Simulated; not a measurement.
# Phonon-limited resistivity of CaSn (Cmcm)

Question: is the lattice of CaSn (Cmcm) stable, and if so, what are its coupling constant and resistivity?

Method: DFT PBEsol, scalar-relativistic, plane waves, PAW.

## 1. The structure

The structure is orthorhombic, space group Cmcm (No. 63). The conventional cell has a = 4.828 Å, b = 11.507 Å, c = 4.383 Å, α = 90.00°, β = 90.00°, γ = 90.00°. Ca has 7 Sn at 3.25 to 3.48 Å nearest. Sn has 2 Sn at 2.93 Å and 7 Ca at 3.25 to 3.48 Å nearest. Farther neighbours are not listed.

## 2. Relaxing cell and atoms

The structure is brought to rest under this functional.

input.yaml

```yaml
crystal:
  lattice:
    - [2.4137587036, -5.7536516561, 0.0]
    - [2.4137587036, 5.7536516561, 0.0]
    - [0.0, 0.0, 4.38320957]
  atoms:
    - { symbol: Ca, position: [0.1333139, 0.8666861, 0.25] }
    - { symbol: Ca, position: [0.8666861, 0.1333139, 0.75] }
    - { symbol: Sn, position: [0.4156536, 0.5843464, 0.25] }
    - { symbol: Sn, position: [0.5843464, 0.4156536, 0.75] }
kpoints:
  mp_grid: { grid: [8, 8, 8] }
hamiltonian:
  xc: pbesol
scf:
  occupations: { method: gaussian, width: 0.1 }
output:
  forces: true
  stress: true
  eigenvalues: true
relax:
  adjacent_minimum: "off"
  f_tol: 0.005
  max_steps: 80
  cell: { stress_tol: 0.05 }
```

Started as:

```sh
$ dft run input.yaml --threads 8 --pin off --max-ram 16384MiB --backend cpu --events-out ev --progress --plain --runs-dir out
```

Numbers of over 12 decimals in the logs are rounded to 6 here.

What it wrote:

```text
Engine: dft, aarch64-unknown-linux-gnu
Pseudopotentials: kind: paw
Pseudopotential: Ca, paw, valence charge 10, recommended cutoff 420 eV (normal), Ca.paw
Pseudopotential: Sn, paw, valence charge 14, recommended cutoff 420 eV (normal), Sn.paw
Functional definition: PBEsol
  exchange = pbesol_x
  correlation = pbesol_c
Crystal: 4 atoms, lattice volume = 121.747 Å³
Basis set: ecut = 420 eV, 2373 PW (Γ), exchange–correlation on 90×90×60 points (8 copies of the dense FFT grid, shifted against one another)
Bands: 29, of which v1, the nominal top of the filled ones, is band 24 counted from 1 (23 counted from 0)
Symmetry: 8 space group operations
Space group: Cmcm (ITA 63), of the structure as read, at distance tolerance 5.0e-5 Å
k-points: 105 of 512
Non-local potential: Ca, projectors of the file, l = 0: 3, l = 1: 2, l = 2: 2
Non-local potential: Sn, projectors of the file, l = 0: 2, l = 1: 2, l = 2: 2, l = 3: 2
PAW form: soft (Blöchl's): semilocal exchange-correlation on the pseudo side does not see the compensation charge
PAW frozen core: Ca, regenerated for the run's functional, and the local potential with it (the file was generated under x = pbe(κ = 0.804, μ = 0.219515), c = pbe(β = 0.066725))
PAW frozen core: Sn, regenerated for the run's functional, and the local potential with it (the file was generated under x = pbe(κ = 0.804, μ = 0.219515), c = pbe(β = 0.066725))
PAW one-centre angular grid: Ca, 110 points (default); XC on 64 Gauss nodes
PAW one-centre angular grid: Sn, 590 points (default); XC on 64 Gauss nodes
Initial density: superposition of atomic densities (neutral atoms: chi_scale 0, normalization atom), corrected by the library's trained network
Initial wavefunctions: pseudopotential atomic-orbital guess
Functional: x = pbesol(κ = 0.804, μ = 0.123457), c = pbesol(β = 0.046)
SCF iter   1: F=—  HF=-15489.790242 eV  |F-HF|=—  |Δ(HF+E_count)|=         —  Δρ=2.98e-3  dr2=1.21e-2  ethr=1.77e-3  ⟨swp⟩=9.6  Hψ=16739  notcnv=0
preconditioner: auto → Kerker (q_TF=auto, 2.336 Å⁻¹)  [metal: Δε(μ)=0.008 eV  Ē_g=5.527 eV  σ=0.100 eV  W_gap=0.04  n_scr=26 (ndim 8)  ℏωp=11.7 eV  f_vac=0.000  D(μ)=1.86/eV (n_scr^D=8)]
SCF iter   2: F=—  HF=-15489.787589 eV  |F-HF|=—  |Δ(HF+E_count)|=   2.65e-3  Δρ=1.40e-3  dr2=3.86e-3  ethr=2.53e-5  ⟨swp⟩=2.7  Hψ=6329  notcnv=0  defer=1
SCF iter   3: F=—  HF=-15489.786679 eV  |F-HF|=—  |Δ(HF+E_count)|=   9.10e-4  Δρ=3.96e-4  dr2=6.31e-4  ethr=8.05e-6  ⟨swp⟩=3.0  Hψ=5562  notcnv=0  defer=1
SCF iter   4: F=—  HF=-15489.786537 eV  |F-HF|=—  |Δ(HF+E_count)|=   1.42e-4  Δρ=8.41e-5  dr2=2.60e-5  ethr=1.31e-6  ⟨swp⟩=2.0  Hψ=3525  notcnv=0  defer=1
SCF iter   5: F=—  HF=-15489.786545 eV  |F-HF|=—  |Δ(HF+E_count)|=   7.76e-6  Δρ=3.28e-5  dr2=2.69e-6  ethr=5.42e-8  ⟨swp⟩=2.6  Hψ=4630  notcnv=0  defer=1
SCF iter   6: F=—  HF=-15489.786545 eV  |F-HF|=—  |Δ(HF+E_count)|=   9.02e-8  Δρ=9.87e-6  dr2=2.91e-7  ethr=5.60e-9  ⟨swp⟩=2.3  Hψ=4008  notcnv=0  defer=1
SCF iter   7: F=-15489.786545 eV  HF=-15489.786545 eV  |F-HF|=8.04e-9  |Δ(HF+E_count)|=   2.13e-8  Δρ=2.99e-6  dr2=1.54e-8  ethr=2.08e-10  ⟨swp⟩=9.2  Hψ=14516  notcnv=0
SCF 1 converged in 7 iterations: F = -15489.786545 eV  dr2 = 1.54e-8
  greatest PAW one-centre occupation: 0.995 electrons in one spin orbital (limit 2), on the Ca atom at site 1 (counted from 0), in its partial waves of l = 0
relax step   1: F+E_penalty+E_count = -15489.78654485 eV  Δ(F+E_penalty+E_count) = +0.000e0 eV  max|allowed force component| = 4.045e-2 eV/Å  Δτ_max = 0.0000 Å  P = -1.365 GPa  Ω = 121.747 Å³  (7 SCF iters, dr2 threshold 1.00e-7 eV, accepted)
Crystal: 4 atoms, lattice volume = 116.962 Å³
Basis set: ecut = 420 eV, 2279 PW (Γ), exchange–correlation on 90×90×60 points (8 copies of the dense FFT grid, shifted against one another)
Initial density: handed on by an earlier stage of this run
Initial wavefunctions: those handed on with the density
iter 1 solved again at ethr=3.05e-5 eV; its pass at ethr=3.10e-3 eV (dr2=1.46e-2 eV) is discarded
SCF iter   1: F=—  HF=-15489.812595 eV  |F-HF|=—  |Δ(HF+E_count)|=         —  Δρ=2.06e-3  dr2=1.55e-2  ethr=3.05e-5  ⟨swp⟩=1.5  Hψ=18581  notcnv=0
preconditioner: auto → Kerker (q_TF=auto, 2.352 Å⁻¹)  [metal: Δε(μ)=0.017 eV  Ē_g=18.519 eV  σ=0.100 eV  W_gap=0.09  n_scr=26 (ndim 8)  ℏωp=22.8 eV  f_vac=0.000  D(μ)=1.86/eV (n_scr^D=8)]
SCF iter   2: F=—  HF=-15489.809489 eV  |F-HF|=—  |Δ(HF+E_count)|=   3.11e-3  Δρ=1.28e-3  dr2=6.20e-3  ethr=3.05e-5  ⟨swp⟩=1.8  Hψ=3200  notcnv=0
SCF iter   3: F=—  HF=-15489.807672 eV  |F-HF|=—  |Δ(HF+E_count)|=   1.82e-3  Δρ=2.77e-4  dr2=1.94e-4  ethr=1.29e-5  ⟨swp⟩=2.0  Hψ=3618  notcnv=0
SCF iter   4: F=—  HF=-15489.807644 eV  |F-HF|=—  |Δ(HF+E_count)|=   2.79e-5  Δρ=9.82e-5  dr2=1.52e-5  ethr=4.05e-7  ⟨swp⟩=3.0  Hψ=5711  notcnv=0
SCF iter   5: F=—  HF=-15489.807644 eV  |F-HF|=—  |Δ(HF+E_count)|=   1.79e-7  Δρ=2.74e-5  dr2=1.76e-6  ethr=3.17e-8  ⟨swp⟩=2.6  Hψ=4463  notcnv=0
SCF iter   6: F=-15489.807643 eV  HF=-15489.807643 eV  |F-HF|=3.18e-8  |Δ(HF+E_count)|=   1.99e-7  Δρ=6.37e-6  dr2=7.64e-8  ethr=8.33e-10  ⟨swp⟩=8.6  Hψ=15000  notcnv=0
SCF 2 converged in 6 iterations: F = -15489.807643 eV  dr2 = 7.64e-8
relax step   2: F+E_penalty+E_count = -15489.80764343 eV  Δ(F+E_penalty+E_count) = -2.110e-2 eV  max|allowed force component| = 3.822e-2 eV/Å  Δτ_max = 0.0182 Å  P = +0.116 GPa  Ω = 116.962 Å³  energy of the carried Pulay correction = +3.641e-4 eV  (6 SCF iters, dr2 threshold 4.00e-7 eV, accepted)
Crystal: 4 atoms, lattice volume = 117.380 Å³
iter 1 solved again at ethr=2.05e-6 eV; its pass at ethr=3.10e-3 eV (dr2=9.83e-4 eV) is discarded
SCF iter   1: F=—  HF=-15489.808598 eV  |F-HF|=—  |Δ(HF+E_count)|=         —  Δρ=5.01e-4  dr2=1.20e-3  ethr=2.05e-6  ⟨swp⟩=2.7  Hψ=17468  notcnv=0
preconditioner: auto → Kerker (q_TF=auto, 2.351 Å⁻¹)  [metal: Δε(μ)=0.012 eV  Ē_g=18.579 eV  σ=0.100 eV  W_gap=0.07  n_scr=26 (ndim 8)  ℏωp=22.7 eV  f_vac=0.000  D(μ)=1.87/eV (n_scr^D=8)]
SCF iter   2: F=—  HF=-15489.808421 eV  |F-HF|=—  |Δ(HF+E_count)|=   1.77e-4  Δρ=3.15e-4  dr2=5.48e-4  ethr=2.05e-6  ⟨swp⟩=1.1  Hψ=3053  notcnv=0
SCF iter   3: F=—  HF=-15489.808274 eV  |F-HF|=—  |Δ(HF+E_count)|=   1.46e-4  Δρ=6.98e-5  dr2=2.06e-5  ethr=1.14e-6  ⟨swp⟩=2.0  Hψ=3515  notcnv=0
SCF iter   4: F=—  HF=-15489.808272 eV  |F-HF|=—  |Δ(HF+E_count)|=   2.52e-6  Δρ=3.08e-5  dr2=1.58e-6  ethr=4.30e-8  ⟨swp⟩=2.9  Hψ=5393  notcnv=0
SCF iter   5: F=—  HF=-15489.808272 eV  |F-HF|=—  |Δ(HF+E_count)|=   5.45e-8  Δρ=8.36e-6  dr2=1.36e-7  ethr=3.29e-9  ⟨swp⟩=2.3  Hψ=4187  notcnv=0
SCF iter   6: F=-15489.808272 eV  HF=-15489.808272 eV  |F-HF|=1.44e-9  |Δ(HF+E_count)|=   1.53e-8  Δρ=2.91e-6  dr2=1.24e-8  ethr=2.14e-10  ⟨swp⟩=7.1  Hψ=12648  notcnv=0
SCF 3 converged in 6 iterations: F = -15489.808272 eV  dr2 = 1.24e-8
relax step   3: F+E_penalty+E_count = -15489.80827173 eV  Δ(F+E_penalty+E_count) = -6.283e-4 eV  max|allowed force component| = 5.893e-3 eV/Å  Δτ_max = 0.0078 Å  P = -0.004 GPa  Ω = 117.380 Å³  energy of the carried Pulay correction = +3.317e-4 eV  (6 SCF iters, dr2 threshold 1.03e-7 eV, accepted)
[...]
relax step   4: F+E_penalty+E_count = -15489.80828347 eV  Δ(F+E_penalty+E_count) = -1.174e-5 eV  max|allowed force component| = 4.887e-3 eV/Å  Δτ_max = 0.0009 Å  P = -0.009 GPa  Ω = 117.373 Å³  energy of the carried Pulay correction = +3.322e-4 eV  (5 SCF iters, dr2 threshold 2.17e-9 eV, accepted)
Initial wavefunctions: pseudopotential atomic-orbital guess (no wavefunctions were taken with the density)
iter 1 solved again at ethr=6.96e-8 eV; its pass at ethr=3.10e-3 eV (dr2=3.34e-5 eV) is discarded
SCF iter   1: F=—  HF=-15489.807959 eV  |F-HF|=—  |Δ(HF+E_count)|=         —  Δρ=2.51e-5  dr2=1.14e-7  ethr=6.96e-8  ⟨swp⟩=4.0  Hψ=26048  notcnv=0
preconditioner: auto → Kerker (q_TF=auto, 2.351 Å⁻¹)  [metal: Δε(μ)=0.008 eV  Ē_g=18.572 eV  σ=0.100 eV  W_gap=0.04  n_scr=26 (ndim 8)  ℏωp=22.7 eV  f_vac=0.000  D(μ)=1.86/eV (n_scr^D=8)]
SCF iter   2: F=—  HF=-15489.807962 eV  |F-HF|=—  |Δ(HF+E_count)|=   2.50e-6  Δρ=1.25e-5  dr2=2.89e-8  ethr=2.37e-10  ⟨swp⟩=2.0  Hψ=5478  notcnv=0
SCF iter   3: F=—  HF=-15489.807962 eV  |F-HF|=—  |Δ(HF+E_count)|=   3.50e-8  Δρ=2.87e-6  dr2=3.02e-9  ethr=6.01e-11  ⟨swp⟩=2.0  Hψ=4700  notcnv=0
SCF iter   4: F=—  HF=-15489.807962 eV  |F-HF|=—  |Δ(HF+E_count)|=   1.24e-9  Δρ=2.50e-7  dr2=9.45e-11  ethr=6.29e-12  ⟨swp⟩=2.0  Hψ=3679  notcnv=0
SCF iter   5: F=-15489.807962 eV  HF=-15489.807962 eV  |F-HF|=5.46e-12  |Δ(HF+E_count)|=  9.09e-12  Δρ=6.69e-8  dr2=1.58e-11  ethr=1.00e-12  ⟨swp⟩=7.0  Hψ=12920  notcnv=0
SCF 5 converged in 5 iterations: F = -15489.807962 eV  dr2 = 1.58e-11
relax step   5: F+E_penalty+E_count = -15489.80796193 eV  Δ(F+E_penalty+E_count) = +3.215e-4 eV  max|allowed force component| = 4.683e-3 eV/Å  Δτ_max = 0.0000 Å  P = -0.009 GPa  Ω = 117.373 Å³  stress off target by 1.30e-2 GPa  SCF on the basis re-selected at this cell (its energy is not comparable with the rows above)  (5 SCF iters)
basis re-selected at this cell: Δ(F+E_penalty+E_count) = +3.215e-4 eV, ΔP = -0.001 GPa vs the last step (what re-selecting the basis moved, of the pressure what is left beyond the Pulay correction that the steps carried, after the strain that the cell walked since its last selection, with what the two solves' SCF thresholds leave and, on support functions, any second-order correction that the steps lacked; it is no m [...]
SCF converged after 5 iterations
Free energy (F): -15489.807962 eV
Harris-Foulkes:  -15489.807962 eV  (|F-HF|=5.46e-12)
Internal energy: -15489.798639 eV  (E = F + TS)
E sigma→0 (E₀):  -15489.803300 eV
Entropy (-TS):   -0.009323 eV (-2.331 meV/atom)
Fermi energy:    8.653512 eV
--- Per-component energies (eV) ---
  E_band       = -483.502883
  E_kinetic    = 932.911263
  E_local      = -3565.180287  (includes V_loc(G=0)·N_el)
  E_nonlocal   = 68.481236
  E_hartree    = 1729.302208
  E_xc         = -1030.365354
  E_vxc        = -535.088483  (∫ρ·V_xc dr)
  E_paw        = -9806.142849  (= ΣΔE_a)
  E_vpaw       = -843.230913  (= ΣTr[D̂ρ^β])
  E_aug_tail   = -0.000012  (compensation charges beyond the density's cutoff)
  E_ewald      = -3819.612112
  E_core_change = 0.807268  (= ΣΔE_core)
  E_smearing   = -0.009323  (= −TS)
  E_closure    = 0.000000  (closes the sum)
  Σ components = -15489.807962   (vs F -15489.807962, Δ=0.00e0)
--- Forces (eV/Å), atoms counted from 1 ---
  atom   1  Ca    -0.00000000    -0.00033142     0.00000000
  atom   2  Ca     0.00000000     0.00033142    -0.00000000
  atom   3  Sn     0.00000000    -0.00468272    -0.00000000
  atom   4  Sn     0.00000000     0.00468272     0.00000000
  max |Σ_I F_I| component: 0.00e0 eV/Å
--- Stress (GPa, compression-positive) ---
       -0.003818      -0.000000      -0.000000
       -0.000000      -0.013017       0.000000
       -0.000000       0.000000      -0.011621
  P = ⅓ Tr σ = -0.0095 GPa (-0.095 kbar)
--- Band table (eV; the first three rows and the last of 105) ---
  k-point 0: bands = [... 20 lower, 6.0956, 7.1764, 7.5922, 8.8109, 9.3312, 9.5414, 10.8322, 11.5993, ... 1 higher]
  k-point 1: bands = [... 20 lower, 6.2007, 6.6844, 7.2070, 9.0982, 9.5402, 9.6314, 10.5469, 10.8050, ... 1 higher]
  k-point 2: bands = [... 20 lower, 5.8327, 6.4784, 7.3040, 8.6209, 8.9658, 9.7390, 10.3266, 10.7001, ... 1 higher]
  k-point 104: bands = [... 20 lower, 5.0925, 5.0925, 7.9601, 7.9601, 9.6141, 9.6141, 11.2390, 11.2390, ... 1 higher]
--- Relaxed structure (4 steps of the walk, 4 accepted, 1 SCFs on fresh bases) ---
  F+E_penalty+E_count = -15489.80796193 eV   max|allowed force component| = 4.683e-3 eV/Å   (the final SCF, on the basis selected at the relaxed cell)
  cell:  # Å, volume = 117.3730 Å³
    - [2.370243, -5.721169, 0]
    - [2.370243, 5.721169, 0]
    - [0, 0, 4.327733]
  atoms:
    - { symbol: Ca, position: [0.134154, 0.865846, 0.25] }
    - { symbol: Ca, position: [0.865846, 0.134154, 0.750000] }
    - { symbol: Sn, position: [0.414827, 0.585173, 0.25] }
    - { symbol: Sn, position: [0.585173, 0.414827, 0.750000] }
```

It took 16 s on 8 threads of Arm Neoverse V1, shared host; peak memory 0.72 GiB.

Step by step:

```
step  energy less that of the first step (eV)  largest force component (eV/Å)  pressure (GPa)  volume (Å³)
   1                                   0.0000                          0.0405           -1.36       121.75
   2                                  -0.0211                          0.0382            0.12       116.96
   3                                  -0.0217                          0.0059            0.00       117.38
   4                                  -0.0217                          0.0049           -0.01       117.37
  5*                                  -0.0214                          0.0047           -0.01       117.37
```

Relaxation steps marked * repeat the geometry before them on a plane-wave basis chosen anew for their cell, so energy and pressure can jump there.

Forces are held to the 8 operations that the run works with; a distortion that breaks them can't arise in this run.

```
conventional cell, symmetrised  before   after  change
                         a (Å)   4.828   4.740  -1.8 %
                         b (Å)  11.507  11.442  -0.6 %
                         c (Å)   4.383   4.328  -1.3 %
              volume (Å³/atom)   30.44   29.34  -3.6 %
```

The relaxed structure:

```xyz
4
Lattice="2.3702 -5.7212 0.0000 2.3702 5.7212 0.0000 0.0000 0.0000 4.3277" Properties=species:S:1:pos:R:3 pbc="T T T"
Ca    2.3702    4.1861    1.0819
Ca    2.3702   -4.1861    3.2458
Sn    2.3702    0.9746    1.0819
Sn    2.3702   -0.9746    3.2458
```

This step gave:

```yaml
pressure: -0.009485 GPa
volume_per_atom: 29.34 Å³
metallic_on_mesh: yes
gap_on_the_k_mesh: 0 eV
```

The largest force is now 0.0047 eV/Å and the largest stress component 0.013 GPa.

## 3. Tight relaxation

Residual forces and stress shift phonon frequencies, so the cell is relaxed again, with tight thresholds and the mesh and smearing of this input.

input.yaml

```yaml
crystal:
  lattice:
    - [2.3702431065, -5.7211693144, 0.0]
    - [2.3702431065, 5.7211693144, 0.0]
    - [0.0, 0.0, 4.327733101]
  atoms:
    - { symbol: Ca, position: [0.1341539986, 0.8658460014, 0.25] }
    - { symbol: Ca, position: [0.8658460014, 0.1341539986, 0.75] }
    - { symbol: Sn, position: [0.4148272765, 0.5851727235, 0.25] }
    - { symbol: Sn, position: [0.5851727235, 0.4148272765, 0.75] }
kpoints:
  mp_grid: { grid: [6, 6, 6] }
hamiltonian:
  xc: pbesol
scf:
  occupations: { method: methfessel_paxton, width: 0.2 }
output:
  forces: true
  stress: true
  eigenvalues: true
relax:
  adjacent_minimum: "off"
  f_tol: 0.001
  max_steps: 60
  cell: { stress_tol: 0.01 }
```

What it wrote:

```text
[the first part of the log is left out]
  E_aug_tail   = -0.000012  (compensation charges beyond the density's cutoff)
  E_ewald      = -3819.549432
  E_core_change = 0.807268  (= ΣΔE_core)
  E_smearing   = -0.001574  (= −TS)
  E_closure    = -0.000000  (closes the sum)
  Σ components = -15489.796985   (vs F -15489.796985, Δ=0.00e0)
--- Forces (eV/Å), atoms counted from 1 ---
  atom   1  Ca     0.00000000     0.00012480     0.00000000
  atom   2  Ca     0.00000000    -0.00012480     0.00000000
[...]
P = ⅓ Tr σ = -0.0016 GPa (-0.016 kbar)
--- Band table (eV; the first three rows and the last of 52) ---
[...]
--- Relaxed structure (4 steps of the walk, 4 accepted, 1 SCFs on fresh bases) ---
[...]
cell:  # Å, volume = 117.3824 Å³
    - [2.363729, -5.721421, 0.0]
    - [2.363729, 5.721421, 0.0]
    - [0.0, 0.0, 4.339816]
  atoms:
    - { symbol: Ca, position: [0.134452, 0.865548, 0.250000] }
    - { symbol: Ca, position: [0.865548, 0.134452, 0.750000] }
    - { symbol: Sn, position: [0.415083, 0.584917, 0.250000] }
    - { symbol: Sn, position: [0.584917, 0.415083, 0.750000] }
```

The job ended after 8 s (8 threads; peak memory 0.61 GiB; 58 s of CPU time).

Relaxation path:

```
step  energy less that of the first step (eV)  largest force component (eV/Å)  pressure (GPa)  volume (Å³)
   1                                   0.0000                          0.0105            0.01       117.37
   2                                  -0.0003                          0.0062            0.00       117.39
   3                                  -0.0003                          0.0034           -0.01       117.39
   4                                  -0.0003                          0.0001            0.00       117.38
   5                                  -0.0003                          0.0001            0.00       117.38
```

The log counts 1 steps on a newly chosen plane-wave basis, not all of them marked here; energy and pressure can jump at such steps.

```
conventional cell, symmetrised  before   after  change
                         a (Å)   4.740   4.727  -0.3 %
                         b (Å)  11.442  11.443  +0.0 %
                         c (Å)   4.328   4.340  +0.3 %
              volume (Å³/atom)   29.34   29.35  +0.0 %
```

This step gave:

| Item | Value |
| --- | --- |
| pressure | -0.001574 GPa |
| volume per atom | 29.35 Å³ |

The largest force is now 1.3e-4 eV/Å and the largest stress component 0.0028 GPa, small enough for phonons.

(Continued in part 2 of 4.)

[Logs are printed without paths, hosts, clocks, repeated set-up lines and the standing remarks that a program may print on its own settings, such as how far it seeks lower states.]

[Hosts, paths, dates, database ids (printed as entryN), source tags and the programs' standing remarks are cut or masked in the printed files.]
